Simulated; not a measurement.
# Ga2O3 (R-3c): V_Ga-H, q = 0, part 2 of 2

Wanted: the geometry of V_Ga-H at charge 0 in Ga2O3 (R-3c), and the states that it brings. We take a cell of 80 host atoms with 1 Ga taken out and 1 H put in.

Plane-wave PAW DFT, PBEsol; relaxation and single points of a defect supercell.

So far. Step 2 (Relaxing the atoms, PBEsol): Neighbours of the added atoms: H80: O35 0.99, O57 2.29, O66 2.39 Å.

## (3) Levels and charges at this geometry

Level of this step: plane-wave PAW DFT, PBEsol; single point of a neutral defect supercell on the structure relaxed with PBEsol; PAW set soft_1.

The relaxed structure is kept and the sampling changed to a 2×2×2 shifted mesh. This run also reports how far each state near the gap is spread.

The sampling is now a 2×2×2 shifted mesh.

File q0.point/input.yaml:

```yaml
crystal:
  checkpoint: "../q0.relax.run"
  host: checkpoint
basis:
  ecutwfc: 420
  xc_grid: 2
hamiltonian:
  xc: pbesol
  pseudopotentials: { kind: paw, paw: { folder: soft_1 }, xc_functional: pbe }
kpoints:
  mp_grid: { grid: [2, 2, 2], shift: [0.5, 0.5, 0.5] }
scf:
  occupations: { method: fermi_dirac, width: 0.01 }
  max_iter: 80
output:
  forces: true
  eigenvalues: true
  charged_corrections:
    epsilon: [4.48, 4.48, 4.34]
    static_epsilon: [13.08, 13.08, 18.82]
    defect_position: [0.572138, 0.572138, 0.572138]
  eigenstates: { localisation: true }
  populations: true
  band_densities: [{ bands: [v1, v1] }, { bands: [c1, c1] }]
  write_density: true
  write_potential: true
  volumetric_format: npy
checkpoint:
  read: "../q0.relax.run"
  write: "../q0.point.run"
  compress: false
  write_wavefunctions: false
  write_every: 100000
```

Started as:

```sh
$ dft run input.yaml --threads 4 --pin off --max-ram 15073MiB --backend cpu --events-out ev --progress --plain --runs-dir out
```

Numbers of over 12 decimals in the logs are rounded to 6 here.

The log of the run:

```text
[...]
crystal.checkpoint: the structure is that of <dir>, a `relax` run, at its step 8: its result, under pbesol at a charge of 0 e; 80 atoms read, 0 with a starting moment; crystal.structure_sha256 for this input is
[...]
Crystal: 80 atoms, lattice volume = 776.784 Å³
Basis set: ecut = 420 eV, 15215 PW (Γ), exchange–correlation on 144×144×144 points (8 copies of the dense FFT grid, shifted against one another)
Bands: 426, of which v1, the nominal top of the filled ones, is band 346 counted from 1 (345 counted from 0)
Symmetry: 1 space group operations
[...]
k-points: 4 of 8 (time reversal used)
[...]
Stability of the state it starts from, as read at its close in the unpolarized treatment: not read negative (Ritz values of 1 − χ₀K, real part plus size of imaginary part, from 0.97 to 1.0, by its mixing steps under no symmetry)
[...]
iter 1 solved again at ethr=2.61e-5 eV; its pass at ethr=3.10e-3 eV (dr2=1.80e-1 eV) is discarded
[...]
SCF iter  20: F=-143000.162332 eV  HF=-143000.162333 eV  |F-HF|=5.38e-8  |Δ(HF+E_count)|=   6.58e-9  Δρ=2.44e-6  dr2=6.00e-8  ethr=1.45e-11  ⟨swp⟩=7.0  Hψ=9138  notcnv=0
SCF 1 converged in 20 iterations: F = -143000.162332 eV  dr2 = 6.00e-8
[...]
SCF converged after 20 iterations
Free energy (F): -143000.162332 eV
[...]
Internal energy: -143000.147140 eV  (E = F + TS)
E sigma→0 (E₀):  -143000.154736 eV
Entropy (-TS):   -0.015193 eV (-0.190 meV/atom)
Fermi energy:    8.645232 eV
[...]
--- Forces (eV/Å), atoms counted from 1 ---
  atom   1  Ga    -0.02169572     0.01563388     0.03603442
  atom   2  Ga    -0.01261333     0.00469478     0.00720756
  [... 8 atoms left out ...]
  atom  11  Ga     0.01369225     0.04947727    -0.04456353
  [... 23 atoms left out ...]
  atom  35  O     -0.06406360     0.02089540    -0.01761949
  [... 3 atoms left out ...]
  atom  39  O      0.01223416    -0.00477399    -0.04674310
  [... 1 atom left out ...]
  atom  41  Ga    -0.06116872     0.00514017    -0.03633000
  [... 15 atoms left out ...]
  atom  57  O     -0.04203738     0.04248674    -0.01734538
  [... 2 atoms left out ...]
  atom  60  O      0.01939157     0.04200440    -0.01746084
  [... 5 atoms left out ...]
  atom  66  O      0.01152637    -0.05219348     0.01523647
  [... 1 atom left out ...]
  atom  68  O     -0.04332103     0.00916219    -0.03026863
  [... 4 atoms left out ...]
  atom  73  Ga    -0.01661693     0.00308503    -0.09613309
  [... 6 atoms left out ...]
  atom  80  H      0.08590634    -0.01032227     0.01198877
  max |Σ_I F_I| component: 3.68e-5 eV/Å
--- Band table (eV) ---
[...]
[... further k-points left out ...]
--- Löwdin populations: 80 sites ---
  site symbol       q [e]
     0     Ga     11.9803
     1     Ga     11.9781
  [... 8 atoms left out ...]
    10     Ga     11.9738
  [... 23 atoms left out ...]
    34      O      6.5874
  [... 3 atoms left out ...]
    38      O      6.5969
  [... 1 atom left out ...]
    40     Ga     11.9714
  [... 15 atoms left out ...]
    56      O      6.5883
  [... 2 atoms left out ...]
    59      O      6.5870
  [... 5 atoms left out ...]
    65      O      6.5850
  [... 1 atom left out ...]
    67      O      6.5939
  [... 4 atoms left out ...]
    72     Ga     11.9756
  [... 6 atoms left out ...]
    79      H      0.5889
  spilling = 0.002528 (of n_electrons = 692.000000)
--- Band densities, each state counted as filled ---
  window                                       electrons  max residual (eV)  cut levels
  bands: [v1, v1]                               2.000000             4.1e-9           0
  bands: [c1, c1]                               2.000000             1.3e-7           0
```

Elapsed: 3.6 min, on 4 threads of Arm Neoverse V1, shared host; peak memory 5.7 GiB.

Reading the cycles: dr2 is the Hartree energy of the density residual (eV), the measure of convergence; HF is the Harris–Foulkes estimate of the energy, which meets the free energy F at convergence.

Under PBEsol at a 2×2×2 shifted mesh the largest force component on this structure is 0.10 eV/Å.

States next to the filling edge at the first k-point, on the run's own zero (eigenstates.tsv). The participation number counts the atoms that a state is spread over, of 80; bands count from 0.

| spin | band | energy (eV) | occupation | participation | largest share on | share |
| --- | --- | --- | --- | --- | --- | --- |
| both | 340 | 8.431 | 2.00 | 35.2 | O59 | 0.06 |
| both | 341 | 8.459 | 2.00 | 35.8 | O76 | 0.06 |
| both | 342 | 8.464 | 2.00 | 28.3 | O57 | 0.11 |
| both | 343 | 8.553 | 2.00 | 15.6 | O39 | 0.20 |
| both | 344 | 8.577 | 2.00 | 13.6 | O68 | 0.21 |
| both | 345 | 8.605 | 1.97 | 8.5 | O60 | 0.30 |
| both | 346 | 8.695 | 0.01 | 13.0 | O66 | 0.16 |
| both | 347 | 11.881 | 0.00 | 78.8 | Ga3 | 0.02 |
| both | 348 | 13.680 | 0.00 | 78.7 | Ga2 | 0.02 |
| both | 349 | 14.755 | 0.00 | 54.4 | Ga21 | 0.05 |
| both | 350 | 14.781 | 0.00 | 59.6 | Ga14 | 0.04 |

Valence electrons by atom (Löwdin), nearest atoms first, with the excess over far atoms of the same element, which can also hold differences between inequivalent host sites (the log counts sites from 0):

| atom | distance from the centre (Å) | electrons | excess |
| --- | --- | --- | --- |
| H80 | 1.08 | 0.589 | - |
| O35 | 1.95 | 6.587 | -0.051 |
| O57 | 2.03 | 6.588 | -0.050 |
| O66 | 2.05 | 6.585 | -0.054 |
| O68 | 2.22 | 6.594 | -0.045 |
| O60 | 2.22 | 6.587 | -0.052 |
| O39 | 2.23 | 6.597 | -0.042 |
| Ga73 | 2.72 | 11.976 | -0.003 |

Valence density in the ab plane at fractional z = 0.572, through the centre, with atoms of Ga and O and H within 0.45 Å of it. It is the smooth field of the valence electrons, not physical close to the nuclei.

Ten steps, logarithmic in the rise over the least value, from '_' (0 e/Å³) to '@' (28 e/Å³), each cell a mean:
```
____..........::==++==::__________..........::==++==::______
______________..::----::..__________________..::----::..____
__________________........______________________........____
____________________________________________________________
..........____....::....________........____....::....______
....::::........::====--..______..::::::......::====--..____
__..::::::......::==**++--..______..::::::::..::==++++--..__
..................--==++==::..______............::==++==::..
==++==::............::------::____________..........::--::::
++@@@@**::..........__....::::..__________........____....::
--##@@%%==..::----::..____________________..::--::..______..
..::++++--..::==++++--..__________________..::====--..______
____..........::==++==::____________________..--====--..____
______________..::----::..____________________..::--::..____
__________________........______________________........____
____________________________________________________..______
..........____....::....______..........____....::....______
....::::........::--==--..____....::::........::====--..____
....::::::::::::::==++++--..__....::::::::..::::==++++--..__
..................::==++==::....................::==++==::..
==++==::............::----::::==++==::............::----::::
++@@@@**::..........____....::++@@@@**::..........____....::
::##@@%%==..::----::..______..::##@@%%==..::----::..________
__::++++--::::==++++--..______..::++++--::::--++++--..______
```
Columns run along a (10.7 Å), rows up along b (10.7 Å). Atoms in or near the plane, at fractional coordinates: Ga at (0.07, 0.07), O at (0.37, 0.22), O at (0.28, 0.48), Ga at (0.07, 0.57), O at (0.37, 0.72), O at (0.28, 0.97), Ga at (0.57, 0.07), O at (0.87, 0.22), O at (0.87, 0.73), O at (0.78, 0.98), H at (0.47, 0.62).

Electrostatic potential energy in the ab plane at fractional z = 0.572, through the centre, with atoms of Ga and O and H within 0.45 Å of it. With pseudopotentials it is smooth inside the atoms' cores, unlike the true potential.

Ten even steps from '_' (-21 eV) to '@' (23 eV), each cell a mean:
```
####**++++++****::__..####%%%%####**++++++****::__::####%%%%
%%%%##############====**####%%%%%%##############++++**####%%
%%%%%%################**######%%%%%%##############****######
%%%%%%########################%%%%%%########%%%%############
########****##########################****##################
######****++++****::::++######%%####**++++++****----++######
######****++==++++..____==##%%%%%%####++====++++::____==####
++++**####**++++++++..__..**##%%%%%%####++====++**::__..++++
##%%**++**####****####++--::==##%%%%%%%%##******####**++**==
%%@@@@%%++**############**--::**##%%%%%%%%##########%%####++
++@@@@@@##++**++==**##%%####****##%%%%%%%%%%##++**##%%%%##**
**++##%%**++**--__..++##%%%%%%##%%%%%%%%%%%%**::__==##%%%%##
####**++++++##**::__::##%%%%%%%%%%%%%%%%%%%%##++....**##%%%%
%%%%##############++==**####%%%%%%%%%%%%%%%%%%##**==**####%%
%%%%%%################**####%%%%%%%%%%%%%%%%%%####****####%%
%%%%%%##########%%############%%%%%%########%%%%####****####
########******########################******################
######**++==++****----++############****++++****----++######
######****======++::____==##########****++====++::____==####
++++**####**++==++++..__::**++++++**####**++==++++..__..++++
##%%**++**##******####**++**==##%%**++**####****####++++**==
%%@@@@%%++**################++%%@@@@%%++**################++
++@@@@@@##++**++==**##%%%%##**++@@@@@@##++**++==**%%%%%%##**
**++##%%**==**--____++##%%%%##**++##%%**==**--__..++##%%%%##
```
Columns run along a (10.7 Å; values clipped at the 3rd and 97th percentile), rows up along b (10.7 Å). Atoms in or near the plane, at fractional coordinates: Ga at (0.07, 0.07), O at (0.37, 0.22), O at (0.28, 0.48), Ga at (0.07, 0.57), O at (0.37, 0.72), O at (0.28, 0.97), Ga at (0.57, 0.07), O at (0.87, 0.22), O at (0.87, 0.73), O at (0.78, 0.98), H at (0.47, 0.62).

From the caveats of place-levels on the PBEsol run of this state at a 2×2×2 shifted mesh, each cut to its opening words:

- charge 0: its displacements don't fall off away from the defect: farther atoms stand 0.019 Å off the host's places

## (4) Outcome

| Quantity | Value |
| --- | --- |
| charge | 0 |
| total moment | none, the run has no spin polarisation |
| energy over the lowest state of this charge, uncorrected | 0.14 eV |
| energy gained in the first finished relaxation of this state as set up | 2.15 eV, from the start as set up |
| largest displacement from the places given at the start | 0.35 Å |
| atoms nearest to the centre | H 1.08, O 1.95, O 2.03, O 2.05, O 2.22, O 2.22, O 2.23 Å |
| states at the filling edge | filled in part |

In words: At charge 0 the cell relaxes by 2.15 eV from its start (a figure that depends in part on that start) in its first finished relaxation; after the last one (PBEsol) atoms stand up to 0.35 Å from the places given at the start. place-levels (PBEsol) holds charge 0 at 2 μB (lowest) and 0 μB (0.14 eV over the lowest), and puts (+1/0) at -0.07 eV and (0/−1) at 0.32 eV above the valence top, with a gap of 2.70 eV. Another run of this charge, with another spin or start, lies 0.14 eV lower under PBEsol at a 2×2×2 shifted mesh, a margin that sampling or further relaxation can turn. The energy fell by 2.145 eV from the randomly displaced start; against the sites as typed, H80 ends farthest off, by 0.35 Å, once the mean shift is taken out. Under PBEsol at a 2×2×2 shifted mesh, some levels at the filling edge are filled in part, under a smearing of 0.01 eV. What this leaves open: PBEsol makes the gap too small and tends to spread out bound carriers.

[Logs are printed without paths, hosts, clocks, repeated set-up lines and the standing remarks that a program may print on its own settings, such as how far it seeks lower states.]

[Hosts, paths, dates, database ids (printed as entryN), source tags and the programs' standing remarks are cut or masked in the printed files.]

[A defect's name tells the site on which it was built; relaxed atoms can leave that site.]

[For some hosts the program warned that the k-mesh of the response run may be too coarse for force constants and the static dielectric constant; such warnings are not shown here.]
